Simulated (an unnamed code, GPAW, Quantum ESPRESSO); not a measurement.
# Angle-resolved view of the (100) face of bcc K (4-atom slab), part 6 of 7

Aim: the bands that angle-resolved photoemission would see on the (100) face of bcc K (4-atom slab), and the vacuum level.

unnamed code, Quantum ESPRESSO 7.5 and GPAW 26.7.0; DFT, LDA, plane-wave PAW, default files, scalar-relativistic (the session's first sound run).

So far, work function, upper face (eV): step 3 (relaxing the atoms, LDA) 2.42; step 4 (bands by layer, LDA) 2.39; step 6 (Quantum ESPRESSO: planar potential) 2.40.

### Step 9. GPAW, plane waves

This step: DFT, LDA, PAW datasets of GPAW, plane waves, scalar-relativistic (GPAW 26.7.0).

GPAW, with its own PAW datasets and plane waves, is a further check on the main run's cell.

run.py reads:

```python
import json
import numpy as np
from ase import Atoms
from ase.parallel import paropen
from gpaw import GPAW, PW, FermiDirac, Mixer, MixerDif, setup_paths

atoms = Atoms(['K', 'K', 'K', 'K'],
              cell=[[5.225, 0.0, 0.0], [0.0, 5.225, 0.0], [0.0, 0.0, 20.8375]],
              scaled_positions=[[1.0, 1.0, 0.677778], [0.5, 0.5, 0.562687], [1.0, 1.0, 0.437313], [0.5, 0.5, 0.322222]],
              pbc=(True, True, True))
params = dict(mode=PW(420),
              xc='LDA',
              kpts={'size': (8, 8, 1), 'gamma': True},
              occupations=FermiDirac(0.05),
              nbands=-17,
              maxiter=200,
              txt='gs.txt',
              mixer=Mixer(0.05, 8, 80))
atoms.calc = calc = GPAW(**params)
atoms.get_potential_energy()
ef = calc.get_fermi_level()
nk, ns = len(calc.get_ibz_k_points()), calc.get_number_of_spins()
out = dict(free=atoms.get_potential_energy(force_consistent=True), ef=ef, nel=calc.get_number_of_electrons(), cell=atoms.cell[:], frac=atoms.get_scaled_positions(wrap=False),
           eig=[[calc.get_eigenvalues(k, s) for k in range(nk)] for s in range(ns)], forces=atoms.get_forces(apply_constraint=False))
out['v'] = calc.get_electrostatic_potential().mean(axis=(0, 1))
out['site_potential'] = calc.get_atomic_electrostatic_potentials()
dos = calc.dos(shift_fermi_level=False)
e = ef + np.arange(-30, 12, 0.05)
out['e'], out['dos'] = e - ef, dos.raw_dos(e, width=0.15)
kpts = [[0.5, 0.5, 0.0], [0.475, 0.475, 0.0], [0.45, 0.45, 0.0], [0.425, 0.425, 0.0], ..., [0.5, 0.464286, 0.0]]  # list cut here
bands = calc.fixed_density(kpts=kpts, symmetry='off', txt='bands.txt', convergence={'bands': -4})
out['band_e'] = [[bands.get_eigenvalues(k, s) for k in range(len(kpts))] for s in range(ns)]
bands.write('bands.gpw', mode='all')
with paropen('out.json', 'w') as f:
    json.dump(out, f, default=lambda a: a.tolist())
```

Run with:

```console
OMP_NUM_THREADS=1 mpirun -n 4 gpaw python run.py > run.log
```

The program printed:

```text
__  _  _
 | _ |_)|_||  |
 |__||  | ||/\| - 26.7.0

units:  Angstrom and eV
cores:  4
OpenMP: True

Versions:

Paths:

Git-hashes:

OMP_NUM_THREADS: 1

Environment variables:
  GPAW_CPUPY:          False
  GPAW_DEBUG:          False
  GPAW_MPI_BACKEND:    cgpaw
  GPAW_MPI_OPTIONS:    None
  GPAW_NO_C_EXTENSION: False
  GPAW_NO_GPU_MPI:     False
  GPAW_TRACE:          False
  GPAW_USE_GPUS:       False

Input parameters:
  mode=PW(ecut=420.0),
  kpts=MonkhorstPack(size=(8, 8, 1), gamma=True),
  maxiter=200,
  mixer=Pulay(name='pulay', nmaxold=8, beta=0.05, weight=80, sigma=0.015, g_ss=None),
  nbands=-17,
  occupations=Occupations(name='fermi-dirac', width=0.05, fixmagmom=False),
  xc=XC(name='LDA')

Diagonalizing LCAO Hamiltonian
Converting LCAO to pw mode
    .------------.
   /|            |
  / |            |
 *  |            |
 |  |            |
 |  |            |
 |  |            |
 |  |            |
 |  |            |
 |  |            |
 |  |            |
 K  |            |
 |  |            |
 |  |    K       |
 |  |            |
 |  |            |
 |  |            |
 |  |            |
 K  |            |
 |  |    K       |
 |  |            |
 |  |            |
 |  |            |
 |  |            |
 |  |            |
 |  |            |
 |  .------------.
 | /            /
 |/            /
 *------------*

Atoms  # Å, Bohr magnetons
|   | symbol |        x |        y |         z |    initial magnetic moments |
|---|--------|----------|----------|-----------|-----------------------------|
| 0 |      K | 5.225000 | 5.225000 | 14.123199 | ( 0.0000,  0.0000,  0.0000) |
| 1 |      K | 2.612500 | 2.612500 | 11.724990 | ( 0.0000,  0.0000,  0.0000) |
| 2 |      K | 5.225000 | 5.225000 |  9.112510 | ( 0.0000,  0.0000,  0.0000) |
| 3 |      K | 2.612500 | 2.612500 |  6.714301 | ( 0.0000,  0.0000,  0.0000) |

Unit cell  # Å
| periodic |        x |        y |         z |   lengths |    angles |
|----------|----------|----------|-----------|-----------|-----------|
|      yes | 5.225000 | 0.000000 |  0.000000 |  5.225000 | 90.000000 |
|      yes | 0.000000 | 5.225000 |  0.000000 |  5.225000 | 90.000000 |
|      yes | 0.000000 | 0.000000 | 20.837500 | 20.837500 | 90.000000 |

Number of symmetries: 8
Symmetry operations  # r_c * U_cc + t_c -> r_c
|   | kind |            matrix            |
|---|------|------------------------------|
| 0 |  E   |  1, 0, 0,  0, 1, 0,  0, 0, 1 |
| 1 |  σ   |  1, 0, 0,  0,-1, 0,  0, 0, 1 |
| 2 |  σ   |  0, 1, 0,  1, 0, 0,  0, 0, 1 |
| 3 |  C4  |  0, 1, 0, -1, 0, 0,  0, 0, 1 |
| 4 |  C4  |  0,-1, 0,  1, 0, 0,  0, 0, 1 |
| 5 |  σ   |  0,-1, 0, -1, 0, 0,  0, 0, 1 |
| 6 |  σ   | -1, 0, 0,  0, 1, 0,  0, 0, 1 |
| 7 |  C2  | -1, 0, 0,  0,-1, 0,  0, 0, 1 |

BZ-sampling:
  Number of BZ points: 64
  Number of IBZ points: 15

  Monkhorst-Pack size: [8, 8, 1]
  Monkhorst-Pack shift: [0.0625, 0.0625, 0.0]

K-points  # in reciprocal-cell coordinates
|     |                                coordinates |     weight |
|-----|--------------------------------------------|------------|
|   0 | (  0.00000000,   0.00000000,   0.00000000) | 0.01562500 |
|   1 | (  0.12500000,   0.00000000,   0.00000000) | 0.06250000 |
|   2 | (  0.12500000,   0.12500000,   0.00000000) | 0.06250000 |
|   3 | (  0.25000000,   0.00000000,   0.00000000) | 0.06250000 |
|   4 | (  0.25000000,   0.12500000,   0.00000000) | 0.12500000 |
|   5 | (  0.25000000,   0.25000000,   0.00000000) | 0.06250000 |
|   6 | (  0.37500000,   0.00000000,   0.00000000) | 0.06250000 |
|   7 | (  0.37500000,   0.12500000,   0.00000000) | 0.12500000 |
|   8 | (  0.37500000,   0.25000000,   0.00000000) | 0.12500000 |
|   9 | (  0.37500000,   0.37500000,   0.00000000) | 0.06250000 |
| ... |                                            |            |
|  14 | (  0.50000000,   0.50000000,   0.00000000) | 0.01562500 |

Plane wave coefficients: 11149
Cutoff: 420.0 eV

Spin-components: 1 (collinear spins)
Bands:           35
Projectors:      20
Spin-degeneracy: 2
Datatype:        complex128

  Storage: CPU
  Wave functions: 93_651_600 bytes (23_412_900 per core)
  Projectors: 48_163_680 bytes (12_040_920 per core)

Parallelization:
  kpt:    4
  domain: 1
  band:   1

Density:
  Valence electrons: 36.0
  Components: 1
  Grid points: [ 25  25 100]
  Charge: 0.0  # |e|

Potential:
  Grid points: [ 25  25 100]

species:
  K:
    name:    Potassium
    Z:       19.0
    valence: 9
    core:    10
    charge:  0.0  # [|e|]
    file:    K.LDA.gz
    compensation charges:
      type: gauss
      rc: 0.35  # [Å]
      lmax: 2
    cutoffs:
      filter: 1.91  # [Å]
      core: 1.27  # [Å]
    projectors
    | kind |    occ | energy [eV] | rcut [Å] |
    |------|--------|-------------|----------|
    |   3s |  2.000 |     -35.177 |    1.122 |
    |   4s |  1.000 |      -2.428 |    1.122 |
    |   3p |  6.000 |     -18.839 |    1.106 |
    |    p |        |       8.373 |    1.106 |
    |    d |        |       0.000 |    0.937 |

    Using partial waves for K as LCAO basis

Reference energy: -65362.679942  # eV

eigensolver:
  PPCG
  Converge bands: occupied
  niter=2

density mixing:
  Pulay-Mixer
  Linear mixing parameters: 0.05
  Old densities: 8
  Fourier metric: weight=80, sigma=0.015

occupation numbers:
  Fermi-Dirac:
    width: 0.0500  # eV

poisson solver:
  ecut: 3360.0  # eV

xc functional:
  name: None

convergence criteria:
- Maximum [total energy] change in last 3 cyles: 0.0005 eV / valence electron
- Maximum integral of absolute [dens]ity change: 0.0001 electrons / valence electron
- Maximum integral of absolute [eigenst]ate change: 4e-08 eV^2 / valence electron
maximum number of iterations: 200

SCF iterations
|iter     |      energy | eigst |  dens |
|---------|-------------|-------|-------|
|iter:   1|   -5.559379 | +0.04 |       |
|iter:   2|   -5.502379 | -1.82 | -1.25 |
|iter:   3|   -4.852369 | -1.29 | -1.29 |
|iter:   4|   -4.846938 | -3.12 | -1.66 |
|iter:   5|   -4.822768 | -2.69 | -1.67 |
|iter:   6|   -4.839189 | -3.18 | -1.76 |
|iter:   7|   -4.828150c| -2.92 | -1.76 |
|iter:   8|   -4.824856c| -4.43 | -2.31 |
|iter:   9|   -4.824926c| -5.90 | -3.03 |
|iter:  10|   -4.825012c| -6.37 | -3.06 |
|iter:  11|   -4.824943c| -5.41 | -3.11 |
|iter:  12|   -4.824966c| -6.44 | -3.62 |
|iter:  13|   -4.824956c| -7.14 | -3.81 |
|iter:  14|   -4.824959c| -7.49c| -4.33c|

Converged in 14 steps
Energy contributions relative to reference atoms: (reference = -65362.679942)

Energy contributions:
  Kinetic:         -15.360657
  Coulomb:          17.162126
  Zero:             -2.519240
  External:          0.000000
  Xc:               -4.094279
  Entropy:          -0.025819
  Spinorbit:         0.000000
  ----------------------------
  Free energy:      -4.837868
  Extrapolated:     -4.824959

dipole moment: (37.999285, 37.999285, -0.000102)  # |e|*Ang

Fermi level: -0.628
Eigenvalues  # (at kpt = [0.000, 0.000, 0.000])
| band index |      eig [eV] | occ [0-2] |
|------------|---------------|-----------|
|          0 |       -32.822 |     2.000 |
|        ... |               |           |
|         11 |       -16.218 |     2.000 |
|         12 |       -16.218 |     2.000 |
|         13 |       -16.201 |     2.000 |
|         14 |       -16.191 |     2.000 |
|         15 |       -16.191 |     2.000 |
|         16 |        -2.711 |     2.000 |
|         17 |        -1.989 |     2.000 |
|         18 |        -0.934 |     1.996 |
|         19 |         0.041 |     0.000 |
|         20 |         0.815 |     0.000 |
|         21 |         1.053 |     0.000 |
|         22 |         1.296 |     0.000 |
|         23 |         1.600 |     0.000 |
|         24 |         2.068 |     0.000 |
|         25 |         2.691 |     0.000 |
|         26 |         2.691 |     0.000 |
|        ... |               |           |
|         34 |         3.687 |     0.000 |

No gap
No difference between direct/indirect transitions

Forces  # eV/Ang
|       x |       y |        z |
|---------|---------|----------|
| 0.00000 | 0.00000 |  0.00443 |  # K    0
| 0.00000 | 0.00000 | -0.05957 |  # K    1
| 0.00000 | 0.00000 |  0.05854 |  # K    2
| 0.00000 | 0.00000 | -0.00199 |  # K    3

```

Hardware: 4 MPI ranks of Intel Xeon Platinum 8488C (Sapphire Rapids), shared host.

This step gave:

```
free energy               : -4.838 eV
Fermi energy              : -0.6276 eV
work function, upper face : 2.393 eV
work function, lower face : 2.393 eV
DOS at the Fermi level    : 3.313 states/eV/cell
```

A(k,E), total over k along the path and E. Zero: Fermi level.

Ten even steps from '_' (0.0 eV⁻¹) to '@' (6.2 eV⁻¹), each cell a mean:
```
##%%%%**==++@@@@@@@@%%==--==******##**##%%##@@@@%%++++**####
##**++++%%@@****==::::------::::====++**++++**##%%%%##****##
****##@@##++++**##**++++++++++++==++++--==++++++**%%####****
@@%%@@##****##**==++========++++==----==--..::::==**@@@@##@@
%%%%**####++------::::::::::::--++==--::==++====--::::**@@@@
**++==::..::::..____..........__..::==--::..::--==++====++**
__..::::::..__..::::::::..::::::::....--==++====--==++--..__
______::::::::..______......______..::::==++++++--..________
________..::....::::::........::::::..::..__________________
____________..::::..............::::..______________________
__________________::::::::::::::..__________________________
____________________________________________________________
____________________________________________________________
____________________________________________________________
____________________________________________________________
____________________________________________________________
____________________________________________________________
____________________________________________________________
____________________________________________________________
____________________________________________________________
____________________________________________________________
____________________________________________________________
```
Columns: k along the path (Å⁻¹) from 0 to 2.05; rows upwards: E (eV) from -7.7 to 3.07.

Peaks of A(k,E) at the labelled points: for each region the eleven nearest the zero at most, each over 6 % of that point's highest, and the highest may be left out; weight and spread sum the levels within three half widths or 0.3 eV, so near peaks share levels. Peaks of the spectral function, the first 40 of 61 rows:

| point | weight on | E (eV) | A (1/eV) | weight near the peak | rms spread of levels (eV) |
| --- | --- | --- | --- | --- | --- |
| M | total | 0.56 | 7.811 | 4 | 0.108 |
| M | total | 0.76 | 8.105 | 4 | 0.108 |
| M | total | 1.24 | 12.12 | 4 | 0.032 |
| M | total | 1.92 | 6.983 | 2 | 0 |
| M | total | 2.6 | 12.98 | 4 | 0.008 |
| M | total | 3 | 4.011 | 1 | 0 |
| M | top | 0.56 | 1.071 | 0.511 | 0.108 |
| M | top | 0.76 | 1.159 | 0.511 | 0.108 |
| M | top | 1.24 | 3.965 | 1.337 | 0.032 |
| M | top | 1.92 | 2.217 | 0.63 | 0 |
| M | top | 2.6 | 5.218 | 1.621 | 0.008 |
| M | top | 3 | 1.311 | 0.31 | 0 |
| M | middle | 0.56 | 2.792 | 1.501 | 0.108 |
| M | middle | 0.76 | 2.895 | 1.501 | 0.108 |
| M | middle | 1.22 | 0.779 | 0.202 | 0.032 |
| M | middle | 1.92 | 1.893 | 0.576 | 0 |
| M | middle | 2.58 | 1.14 | 0.333 | 0.006 |
| M | middle | 3 | 0.674 | 0.186 | 0 |
| Γ | total | -2.08 | 3.27 | 1 | 0 |
| Γ | total | -1.36 | 3.302 | 1 | 0 |
| Γ | total | -0.3 | 3.288 | 1 | 0 |
| Γ | total | 0.66 | 3.354 | 1 | 0 |
| Γ | total | 1.44 | 3.969 | 2 | 0.119 |
| Γ | total | 1.68 | 4.363 | 3 | 0.196 |
| Γ | total | 1.92 | 4.258 | 2 | 0.122 |
| Γ | total | 2.22 | 3.938 | 2 | 0.152 |
| Γ | total | 2.7 | 3.82 | 1 | 0 |
| Γ | top | -2.08 | 0.513 | 0.152 | 0 |
| Γ | top | -1.36 | 1.136 | 0.349 | 0 |
| Γ | top | -0.3 | 1.137 | 0.349 | 0 |
| Γ | top | 0.66 | 0.94 | 0.281 | 0 |
| Γ | top | 1.44 | 1.081 | 0.449 | 0.114 |
| Γ | top | 1.68 | 0.845 | 0.734 | 0.213 |
| Γ | top | 1.92 | 1.157 | 0.445 | 0.117 |
| Γ | top | 2.22 | 1.256 | 0.624 | 0.151 |
| Γ | top | 2.7 | 0.694 | 0.171 | 0 |
| Γ | middle | -2.08 | 1.12 | 0.35 | 0 |
| Γ | middle | -0.3 | 0.767 | 0.237 | 0 |
| Γ | middle | 0.66 | 0.402 | 0.117 | 0 |
| Γ | middle | 1.68 | 1.135 | 0.537 | 0.15 |

From the Fermi level. The planar mean, electrostatic potential by z:

| z (Å) | planar mean, electrostatic potential (eV) |
| --- | --- |
| 0.0 | 2.39 |
| 0.5 | 2.39 |
| 1.0 | 2.39 |
| 1.5 | 2.39 |
| 2.0 | 2.39 |
| 2.5 | 2.38 |
| 3.0 | 2.37 |
| 3.5 | 2.33 |
| 4.0 | 2.27 |
| 4.5 | 2.13 |
| 5.0 | 1.87 |
| 5.5 | 1.35 |
| 6.0 | -0.0371 |
| 6.5 | -3.80 |
| 7.0 | -3.27 |
| 7.5 | 0.0803 |
| 8.0 | 0.708 |
| 8.5 | -0.597 |
| 9.0 | -4.25 |
| 9.5 | -2.17 |
| 10.0 | 0.614 |
| 10.5 | 1.05 |
| 11.0 | 0.0647 |
| 11.5 | -3.54 |
| 12.0 | -3.18 |
| 12.5 | 0.141 |
| 13.0 | 0.693 |
| 13.5 | -0.665 |
| 14.0 | -4.39 |
| 14.5 | -2.42 |
| 15.0 | 0.611 |
| 15.5 | 1.56 |
| 16.0 | 1.98 |
| 16.5 | 2.19 |
| 17.0 | 2.30 |
| 17.5 | 2.35 |
| 18.0 | 2.37 |
| 18.5 | 2.38 |
| 19.0 | 2.39 |
| 19.5 | 2.39 |
| 20.0 | 2.39 |
| 20.5 | 2.39 |

The DOS has structure finer than the step of the table below, so its rows give means over 0.5 eV, whole bins alone (the curve runs from -17.4 to 2.65 eV). Peaks (eV: height): -15.85: 43.3, -15.55: 42.8, 1.85: 9.92.

The DOS by E, zero at the Fermi level; means over each step:

E (eV), DOS (states/eV/cell) and a bar:
```
    -17.0        0.0 
    -16.5        0.0 
    -16.0       23.3 ############################
    -15.5       24.7 ##############################
    -15.0        0.0 
    -14.5        0.0 
    -14.0        0.0 
    -13.5        0.0 
    -13.0        0.0 
    -12.5        0.0 
    -12.0        0.0 
    -11.5        0.0 
    -11.0        0.0 
    -10.5        0.0 
    -10.0        0.0 
     -9.5        0.0 
     -9.0        0.0 
     -8.5        0.0 
     -8.0        0.0 
     -7.5        0.0 
     -7.0        0.0 
     -6.5        0.0 
     -6.0        0.0 
     -5.5        0.0 
     -5.0        0.0 
     -4.5        0.0 
     -4.0        0.0 
     -3.5        0.0 
     -3.0        0.0 
     -2.5        0.0 
     -2.0        0.6 #
     -1.5        1.3 ##
     -1.0        2.1 ###
     -0.5        2.6 ###
      0.0        3.6 ####
      0.5        3.7 ####
      1.0        6.0 #######
      1.5        6.8 ########
      2.0        8.4 ##########
```

Levels are drawn here with a half width of 0.1 eV, so heights of A(k,E) don't compare between steps with other widths.

(Continued in part 7 of 7.)

[Logs are printed without paths, hosts, clocks, repeated set-up lines and the standing remarks that a program may print on its own settings, such as how far it seeks lower states.]

[Hosts, paths, dates, database ids (printed as entryN), source tags and the programs' standing remarks are cut or masked in the printed files.]

[Maps of the electrostatic potential energy from the unnamed code leave out the sawtooth potential of an applied field or a dipole correction, so their vacuum need not be flat; work functions include it.]
